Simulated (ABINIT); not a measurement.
# Beyond one shot: Diamond (Fd-3m, 2 atoms a cell)

Wanted: G0W0 and self-consistent gaps of Diamond (Fd-3m, 2 atoms a cell), with the cost of the cycles.

Program: ABINIT 10.8.3. Level of theory: LDA and many-body steps on it, plane waves. Results are calculated unless marked as measured.

**Experimental background.**

- Gap 5.47 eV: experimental band gap used as input; bulk crystal (quoted in “Enhanced Electron Emission Performance and Air‐Surface Stability in ScO‐Terminated Diamond for Thermionic Energy Converters”, 2024, pmc:11600692).

- Gap 5.5 eV: band gap, experimental literature value; bulk crystal (quoted in “Fermi level pinning by defects can explain the large reported carbon 1s binding energy variations in diamond”, 2019, arxiv:1902.02958).

**1. Starting point**

The structure is cubic, space group Fd-3m (No. 227). The conventional cell has a = 3.567 Å, b = 3.567 Å, c = 3.567 Å, α = 90.00°, β = 90.00°, γ = 90.00°. C has 4 C at 1.54 Å nearest.

Structure file:

```cif
data_structure
_symmetry_space_group_name_H-M 'Fd-3m:1'
_symmetry_Int_Tables_number 227
_cell_length_a 3.5667
_cell_length_b 3.5667
_cell_length_c 3.5667
_cell_angle_alpha 90.000
_cell_angle_beta 90.000
_cell_angle_gamma 90.000
_cell_volume 45.37
loop_
_atom_site_label
_atom_site_type_symbol
_atom_site_symmetry_multiplicity
_atom_site_Wyckoff_symbol
_atom_site_fract_x
_atom_site_fract_y
_atom_site_fract_z
_atom_site_occupancy
C1 C 8 b 0.00000 0.00000 0.50000 1
```

The cell and positions come from the Crystallography Open Database and are kept as given unless a step says otherwise.

**2. Empty states on the mesh, 6×6×6 mesh, 66 bands**

This step: ABINIT 10.8.3; DFT, LDA, plane waves, norm-conserving pseudopotentials.

The sums over transitions need many empty states on a uniform mesh; this step solves for them.

run.abi

```
acell 3*1.0 Angstrom
rprim 
  -0.000000000000 1.783370000000 1.783370000000
  1.783370000000 -0.000000000000 1.783370000000
  1.783370000000 1.783370000000 0.000000000000
ntypat 1
znucl 6
natom 2
typat 1 1
xred 
  0.000000000000 0.000000000000 -0.000000000000
  0.250000000000 0.250000000000 0.250000000000
pp_dirpath "pseudos"
pseudos "C.upf"
ecut 37
ngkpt 6 6 6
nshiftk 1
shiftk 0 0 0
kptopt 1
chksymbreak 0
irdden 1
istwfk *1
nband 66
prtvol 0
optdriver 6
gwr_task "HDIAGO"
paral_kgb 0
occopt 1
indata_prefix "in"
outdata_prefix "out"
tmpdata_prefix "tmp"
```

Started as:

```console
$ OMP_NUM_THREADS=1 mpirun -n 4 abinit run.abi > log
```

Output:

```text
.Version 10.8.3 of ABINIT. v10.8.2 released Aug 2026.

 Symmetries : space group Fd -3 m (#227); Bravais cF (face-center cubic)
[... echo of the input left out ...]
== DATASET  1 ==================================================================
-   mpi_nproc: 4, omp_nthreads: 1 (-1 if OMP is not activated)

--- !DatasetInfo
iteration_state: {dtset: 1, }
dimensions: {natom: 2, nkpt: 16, mband: 66, nsppol: 1, nspinor: 1, nspden: 1, mpw: 869, }
cutoff_energies: {ecut:  37.0, pawecutdg:  -1.0, }
[...]
Indirect band gap semiconductor
 Fundamental gap:     4.162 (eV)
   VBM:    10.035 (eV) at k: [ 0.0000E+00,  0.0000E+00,  0.0000E+00]
   CBM:    14.197 (eV) at k: [ 3.3333E-01,  3.3333E-01,  0.0000E+00]
 Direct gap:         5.561 (eV) at k: [ 0.0000E+00,  0.0000E+00,  0.0000E+00]

== END DATASET(S) ==============================================================
================================================================================

 -outvars: echo values of variables after computation  --------
           etotal      0.0000000000E+00
            nband          66
             nkpt          16
          spgroup         227
 [... the other variables as echoed above ...]

 Calculation completed.
```

Elapsed: 4.5 s, on 4 MPI ranks of Arm Neoverse V1, shared host; peak memory 0.27 GiB.

This step gave:

| Property | Result |
| --- | --- |
| gap | 4.162 eV |
| k of the valence top | 0, 0, 0 |
| k of the conduction bottom | 0.3333, 0.3333, 0 |
| least direct gap | 5.561 eV |
| k points computed | 16 |
| lowest point of the top converged band, above the valence top | 128.3098 eV |

On this mesh the gap is 4.162 eV.

The density comes from a self-consistent run that is not shown.

**3. Screening, 6×6×6 mesh, 58 bands, screening to 244.9 eV**

The RPA dielectric matrix is built and inverted for each q.

This step: RPA screening on LDA, plane waves, norm-conserving pseudopotentials.

Edit run.abi of step 2 so:

```diff
@@ -20,10 +20,11 @@
 chksymbreak 0
-irdden 1
 istwfk *1
-nband 66
-prtvol 0
-optdriver 6
-gwr_task "HDIAGO"
-paral_kgb 0
 occopt 1
+irdwfk 1
+optdriver 3
+nband 58
+ecuteps 9
+inclvkb 2
+awtr 1
+symchi 1
 indata_prefix "in"
```

Output:

```text
.Version 10.8.3 of ABINIT. v10.8.2 released Aug 2026.

 Symmetries : space group Fd -3 m (#227); Bravais cF (face-center cubic)
[... echo of the input left out ...]
== DATASET  1 ==================================================================
-   mpi_nproc: 4, omp_nthreads: 1 (-1 if OMP is not activated)

--- !DatasetInfo
iteration_state: {dtset: 1, }
dimensions: {natom: 2, nkpt: 16, mband: 58, nsppol: 1, nspinor: 1, nspden: 1, mpw: 869, }
cutoff_energies: {ecut:  37.0, pawecutdg:  -1.0, }
electrons: {nelect:   8.00000000E+00, charge:   0.00000000E+00, occopt:   1.00000000E+00, tsmear:   1.00000000E-02, }

 SCREENING: Calculation of the susceptibility and dielectric matrices

 Based on a program developped by R.W. Godby, V. Olevano, G. Onida, and L. Reining.
 Incorporated in ABINIT by V. Olevano, G.-M. Rignanese, and M. Torrent.
.Using double precision arithmetic ; gwpc =  8

[... cell and pseudopotentials left out ...]
--------------------------------------------------------------------------------

 ==== K-mesh for the wavefunctions ====
 Number of points in the irreducible wedge :    16
[... list of points left out ...]
 Together with 48 symmetry operations and time-reversal symmetry
 yields   216 points in the full Brillouin Zone.

 ==== Q-mesh for the screening function ====
 Number of points in the irreducible wedge :    16
[... list of points left out ...]
 Together with 48 symmetry operations and time-reversal symmetry
 yields   216 points in the full Brillouin Zone.

 setmesh: FFT mesh size selected  =    20x   20x   20
          total number of points  =         8000

 vcoul_init : cutoff-mode = AUXILIARY_FUNCTION
 q-points for optical limit:   1
     1)      0.000010    0.000020    0.000030

- screening: taking advantage of time-reversal symmetry
- Maximum band index for partially occupied states nbvw = 4
- Remaining bands to be divided among processors   nbcw = 54
- Number of bands treated by each node ~13

 Number of electrons calculated from density =    8.0000; Expected =    8.0000
 average of density, n =  0.104505
 r_s =    1.3170
 omega_plasma =   31.1835 [eV]

 calculating chi0 at frequencies [eV] :
  1    0.000000E+00    0.000000E+00
  2    0.000000E+00    3.118352E+01

--------------------------------------------------------------------------------
  q-point number  1        q = ( 0.000000, 0.000000, 0.000000) [r.l.u.]
--------------------------------------------------------------------------------
[... chi0 elements left out ...]
 For q-point:  0.000010 0.000020 0.000030
  dielectric constant =   5.7750
  dielectric constant without local fields =   6.2256

  Average fulfillment of the sum rule on Im[epsilon] for q-point    1 :     86.16  [%]
[... wings left out ...]
  q-point number  2        q = ( 0.166667, 0.000000, 0.000000) [r.l.u.]
--------------------------------------------------------------------------------
[... chi0 elements left out ...]
  Average fulfillment of the sum rule on Im[epsilon] for q-point    2 :     96.79  [%]

 [... 14 further q-points ...]
```

Run time: 10 s. Hardware: 4 MPI ranks; peak memory 0.43 GiB.

Numbers from this step:

| Item | Value |
| --- | --- |
| ε∞ with local fields, on this mesh, along the program's q direction | 5.775 |
| the same without local fields | 6.226 |
| plasma frequency | 31.18 eV |
| plane waves in the screening matrix | 113 |

Local fields lower ε∞ by 7 %. On a Γ-centred mesh this coarse the value itself is usually too large, while a short band sum pulls it down.

**4. G0W0**

The self-energy is evaluated for the states that the input lists, and the levels follow from it, in one-shot runs by the linearised quasiparticle equation.

This step: G0W0 on LDA, plane waves, norm-conserving pseudopotentials.

Edit run.abi of step 3 so:

```diff
@@ -23,8 +23,21 @@
 irdwfk 1
-optdriver 3
+optdriver 4
 nband 58
+gwcalctyp 0
+ecutsigx 37
+symsigma 1
+nkptgw 4
+kptgw 
+  0.0000000000 0.0000000000 0.0000000000
+  0.3333333333 0.3333333333 0.0000000000
+  0.5000000000 0.0000000000 0.0000000000
+  0.5000000000 0.5000000000 0.0000000000
+bdgw 
+  2 7
+  3 6
+  3 6
+  3 6
 ecuteps 9
-inclvkb 2
-awtr 1
-symchi 1
+irdscr 1
+ppmodel 1
 indata_prefix "in"
```

Output:

```text
.Version 10.8.3 of ABINIT. v10.8.2 released Aug 2026.

 Symmetries : space group Fd -3 m (#227); Bravais cF (face-center cubic)
[... echo of the input left out ...]
== DATASET  1 ==================================================================
-   mpi_nproc: 4, omp_nthreads: 1 (-1 if OMP is not activated)

--- !DatasetInfo
iteration_state: {dtset: 1, }
dimensions: {natom: 2, nkpt: 16, mband: 58, nsppol: 1, nspinor: 1, nspden: 1, mpw: 869, }
cutoff_energies: {ecut:  37.0, pawecutdg:  -1.0, }
electrons: {nelect:   8.00000000E+00, charge:   0.00000000E+00, occopt:   1.00000000E+00, tsmear:   1.00000000E-02, }

 SIGMA: Calculation of the GW corrections

 Based on a program developped by R.W. Godby, V. Olevano, G. Onida, and L. Reining.
 Incorporated in ABINIT by V. Olevano, G.-M. Rignanese, and M. Torrent.
.Using double precision arithmetic ; gwpc =  8

[... cell and pseudopotentials left out ...]
--------------------------------------------------------------------------------

 ==== K-mesh for the wavefunctions ====
 Number of points in the irreducible wedge :    16
[... list of points left out ...]
 Together with 48 symmetry operations and time-reversal symmetry
 yields   216 points in the full Brillouin Zone.

 ==== Q-mesh for screening function ====
 Number of points in the irreducible wedge :    16
[... list of points left out ...]
 Together with 48 symmetry operations and time-reversal symmetry
 yields   216 points in the full Brillouin Zone.

 vcoul_init : cutoff-mode = AUXILIARY_FUNCTION
 q-points for optical limit:   1
     1)      0.000010    0.000020    0.000030
 setmesh: FFT mesh size selected  =    32x   32x   32
          total number of points  =        32768

 Number of electrons calculated from density =    8.0000; Expected =    8.0000
 average of density, n =  0.104505
 r_s =    1.3170
 omega_plasma =   31.1835 [eV]

 === KS Band Gaps ===
  >>>> For spin  1
   Minimum direct gap =   5.5609 [eV], located at k-point      :   0.0000  0.0000  0.0000
   Fundamental gap    =   4.1619 [eV], Top of valence bands at :   0.0000  0.0000  0.0000
                                       Bottom of conduction at :   0.3333  0.3333  0.0000
 SIGMA fundamental parameters:
 PLASMON POLE MODEL  1
 number of plane-waves for SigmaX                  869
 number of plane-waves for SigmaC and W            113
 number of plane-waves for wavefunctions           869
 number of bands                                    58
 number of independent spin polarizations            1
 number of spinorial components                      1
 number of k-points in IBZ                          16
 number of q-points in IBZ                          16
 number of symmetry operations                      48
 number of k-points in BZ                          216
 number of q-points in BZ                          216
 number of frequencies for dSigma/dE                 9
 frequency step for dSigma/dE [eV]                0.25
 number of omega for Sigma on real axis              0
 max omega for Sigma on real axis  [eV]           0.00
 zcut for avoiding poles [eV]                     0.10

 EPSILON^-1 parameters (SCR file):
 dimension of the eps^-1 matrix on file            113
 dimension of the eps^-1 matrix used               113
 number of plane-waves for wavefunctions           869
 number of bands                                    58
 number of q-points in IBZ                          16
 number of frequencies                               2
 number of real frequencies                          1
 number of imag frequencies                          1

 matrix elements of self-energy operator (all in [eV])

 Perturbative Calculation

--- !SelfEnergy_ee
iteration_state: {dtset: 1, }
kpoint     : [   0.000,    0.000,    0.000, ]
spin       : 1
KS_gap     :    5.561
QP_gap     :    7.393
Delta_QP_KS:    1.832
data: !SigmaeeData |
     Band     E0 <VxcDFT>   SigX SigC(E0)      Z dSigC/dE  Sig(E)    E-E0       E
        2  10.035 -16.825 -19.311   1.592   0.830  -0.205 -17.567  -0.742   9.293
        3  10.035 -16.825 -19.311   1.592   0.830  -0.205 -17.567  -0.742   9.293
        4  10.035 -16.825 -19.311   1.592   0.830  -0.205 -17.567  -0.742   9.293
        5  15.596 -15.621  -9.487  -4.822   0.831  -0.203 -14.531   1.090  16.687
        6  15.596 -15.621  -9.487  -4.822   0.831  -0.203 -14.531   1.090  16.687
        7  15.596 -15.621  -9.487  -4.822   0.831  -0.203 -14.531   1.090  16.687

--- !SelfEnergy_ee
iteration_state: {dtset: 1, }
kpoint     : [   0.333,    0.333,    0.000, ]
spin       : 1
KS_gap     :    9.488
QP_gap     :   11.263
Delta_QP_KS:    1.775
data: !SigmaeeData |
     Band     E0 <VxcDFT>   SigX SigC(E0)      Z dSigC/dE  Sig(E)    E-E0       E
[...]
--- !SelfEnergy_ee
iteration_state: {dtset: 1, }
kpoint     : [   0.500,    0.000,    0.000, ]
spin       : 1
KS_gap     :   11.232
QP_gap     :   13.343
Delta_QP_KS:    2.112
data: !SigmaeeData |
     Band     E0 <VxcDFT>   SigX SigC(E0)      Z dSigC/dE  Sig(E)    E-E0       E
[...]
--- !SelfEnergy_ee
iteration_state: {dtset: 1, }
kpoint     : [   0.500,    0.500,    0.000, ]
spin       : 1
KS_gap     :   11.077
QP_gap     :   12.870
Delta_QP_KS:    1.793
data: !SigmaeeData |
     Band     E0 <VxcDFT>   SigX SigC(E0)      Z dSigC/dE  Sig(E)    E-E0       E
[...]
4   3.718 -15.857 -20.626   3.430   0.813  -0.230 -16.946  -1.089   2.629
        5  14.795 -13.770  -8.046  -4.889   0.843  -0.186 -13.066   0.704  15.499
        6  14.795 -13.770  -8.046  -4.889   0.843  -0.186 -13.066   0.704  15.499

== END DATASET(S) ==============================================================
================================================================================

 -outvars: echo values of variables after computation  --------
           etotal      0.0000000000E+00
            nband          58
             nkpt          16
          spgroup         227
 [... the other variables as echoed above ...]

 Calculation completed.
```

Wall time 6.9 s (4 MPI ranks); peak memory 0.49 GiB.

Numbers from this step:

```
G0W0 gap on the mesh                         : 5.652 eV
starting gap on the mesh                     : 4.162 eV
k of the valence top                         : 0, 0, 0
k of the conduction bottom                   : 0.3333, 0.3333, 0
Z at the valence top                         : 0.83
Z at the conduction bottom                   : 0.84
least direct G0W0 gap on the computed points : 7.394 eV
```

The gap on the mesh goes from 4.16 eV to 5.65 eV, a correction of +1.49 eV.

**5. evGW0, cycle 1**

This step: evGW0 on LDA, plane waves, norm-conserving pseudopotentials.

Edit run.abi of step 4 so:

```diff
@@ -25,16 +25,40 @@
 nband 58
-gwcalctyp 0
+gwcalctyp 10
 ecutsigx 37
 symsigma 1
-nkptgw 4
+nkptgw 16
 kptgw 
   0.0000000000 0.0000000000 0.0000000000
+  0.1666666667 0.0000000000 0.0000000000
+  0.3333333333 0.0000000000 0.0000000000
+  0.5000000000 0.0000000000 0.0000000000
+  0.1666666667 0.1666666667 0.0000000000
+  0.3333333333 0.1666666667 0.0000000000
+  0.5000000000 0.1666666667 0.0000000000
+  -0.3333333333 0.1666666667 0.0000000000
+  -0.1666666667 0.1666666667 0.0000000000
   0.3333333333 0.3333333333 0.0000000000
-  0.5000000000 0.0000000000 0.0000000000
+  0.5000000000 0.3333333333 0.0000000000
+  -0.3333333333 0.3333333333 0.0000000000
   0.5000000000 0.5000000000 0.0000000000
+  0.5000000000 0.3333333333 0.1666666667
+  -0.3333333333 0.3333333333 0.1666666667
+  -0.3333333333 0.5000000000 0.1666666667
 bdgw 
-  2 7
-  3 6
-  3 6
-  3 6
+  1 8
+  1 8
+  1 8
+  1 8
+  1 8
+  1 8
+  1 8
+  1 8
+  1 8
+  1 8
+  1 8
+  1 8
+  1 8
+  1 8
+  1 8
+  1 8
 ecuteps 9
```

Output:

```text
.Version 10.8.3 of ABINIT. v10.8.2 released Aug 2026.

 Symmetries : space group Fd -3 m (#227); Bravais cF (face-center cubic)
[... echo of the input left out ...]
== DATASET  1 ==================================================================
-   mpi_nproc: 4, omp_nthreads: 1 (-1 if OMP is not activated)

--- !DatasetInfo
iteration_state: {dtset: 1, }
dimensions: {natom: 2, nkpt: 16, mband: 58, nsppol: 1, nspinor: 1, nspden: 1, mpw: 869, }
cutoff_energies: {ecut:  37.0, pawecutdg:  -1.0, }
electrons: {nelect:   8.00000000E+00, charge:   0.00000000E+00, occopt:   1.00000000E+00, tsmear:   1.00000000E-02, }

 SIGMA: Calculation of the GW corrections

 Based on a program developped by R.W. Godby, V. Olevano, G. Onida, and L. Reining.
 Incorporated in ABINIT by V. Olevano, G.-M. Rignanese, and M. Torrent.
.Using double precision arithmetic ; gwpc =  8

[... cell and pseudopotentials left out ...]
--------------------------------------------------------------------------------

 ==== K-mesh for the wavefunctions ====
 Number of points in the irreducible wedge :    16
[... list of points left out ...]
 Together with 48 symmetry operations and time-reversal symmetry
 yields   216 points in the full Brillouin Zone.

 ==== Q-mesh for screening function ====
 Number of points in the irreducible wedge :    16
[... list of points left out ...]
 Together with 48 symmetry operations and time-reversal symmetry
 yields   216 points in the full Brillouin Zone.

 vcoul_init : cutoff-mode = AUXILIARY_FUNCTION
 q-points for optical limit:   1
     1)      0.000010    0.000020    0.000030
 setmesh: FFT mesh size selected  =    32x   32x   32
          total number of points  =        32768

 Number of electrons calculated from density =    8.0000; Expected =    8.0000
[...]
QP_gap     :   16.739
Delta_QP_KS:    2.084
data: !SigmaeeData |
     Band     E_DFT   <VxcDFT>   E(N-1)  <Hhartree>   SigX  SigC[E(N-1)]    Z     dSigC/dE  Sig[E(N)]  DeltaE  E(N)_pert E(N)_diago
[...]
--- !SelfEnergy_ee
iteration_state: {dtset: 1, }
kpoint     : [  -0.333,    0.500,    0.167, ]
spin       : 1
KS_gap     :   16.036
QP_gap     :   18.095
Delta_QP_KS:    2.060
data: !SigmaeeData |
     Band     E_DFT   <VxcDFT>   E(N-1)  <Hhartree>   SigX  SigC[E(N-1)]    Z     dSigC/dE  Sig[E(N)]  DeltaE  E(N)_pert E(N)_diago
[...]
7    24.455   -16.320    24.455    40.775    -7.176    -7.508     0.790    -0.265   -15.027     1.293    25.748    26.091
        8    24.455   -16.320    24.455    40.775    -7.176    -7.508     0.790    -0.265   -15.027     1.293    25.748    26.091

 New Fermi energy :        4.451930E-01 Ha ,    1.211432E+01 eV
 New Exchange energy :    -3.190408E+00 Ha ,   -8.681543E+01 eV

 === QP Band Gaps ===
  >>>> For spin  1
   Minimum direct gap =   7.7672 [eV], located at k-point      :   0.0000  0.0000  0.0000
   Fundamental gap    =   5.9471 [eV], Top of valence bands at :   0.0000  0.0000  0.0000
                                       Bottom of conduction at :   0.3333  0.3333  0.0000

 writing QP data on file : out_QPS

 Convergence of QP corrections
 >>>>> For spin  1 <<<<<
.  kptgw no:  1; Maximum DeltaE = (  -1.495   0.043) for band index:  1
.  kptgw no:  2; Maximum DeltaE = (  -1.557   0.011) for band index:  1
.  kptgw no:  3; Maximum DeltaE = (  -1.589   0.003) for band index:  1
[...]
.  kptgw no: 15; Maximum DeltaE = (  -1.681   0.003) for band index:  1
.  kptgw no: 16; Maximum DeltaE = (  -1.609   0.001) for band index:  1

== END DATASET(S) ==============================================================
================================================================================

 -outvars: echo values of variables after computation  --------
           etotal      0.0000000000E+00
            nband          58
             nkpt          16
          spgroup         227
 [... the other variables as echoed above ...]

 Calculation completed.
```

Elapsed: 1.7 min, on 4 MPI ranks; peak memory 0.7 GiB.

This step gave:

| Item | Value |
| --- | --- |
| quasiparticle gap on the mesh | 5.947 eV |
| gap of the density functional on the mesh | 4.162 eV |
| k of the valence top | 0, 0, 0 |
| k of the conduction bottom | 0.3333, 0.3333, 0 |
| Z at the valence top | 0.83 |
| Z at the conduction bottom | 0.84 |
| least direct quasiparticle gap on the computed points | 7.767 eV |

Against G0W0 in ABINIT (6×6×6 mesh, 58 bands, screening to 244.9 eV, Godby-Needs plasmon pole), the gap moves by +0.295 eV. This first cycle still uses the starting levels; it takes the full correction, at all points of the mesh, and its linearised value is 5.652 eV.

(Part 1 of 3 ends here.)

[Paths, hosts, dates, memory and timing lines, banners, echoed tables and standing remarks are left out of the program output.]

[Logs are printed without paths, hosts, clocks, repeated set-up lines and the standing remarks that a program may print on its own settings, such as how far it seeks lower states.]

[Runs of the session that timed out or met a known fault of the program may be left out.]

[Hosts, paths, dates, database ids (printed as entryN), source tags and the programs' standing remarks are cut or masked in the printed files.]

[G0W0 gaps are taken among the corrected bands and points alone; a level outside them can change the order at an edge.]

[Where the unnamed code stands beside ABINIT at settings called matched, ABINIT's density can come from a denser mesh and the files from another edition; pairs whose starting gaps differed by over 0.03 eV were left out, so agreement reads better than it is.]
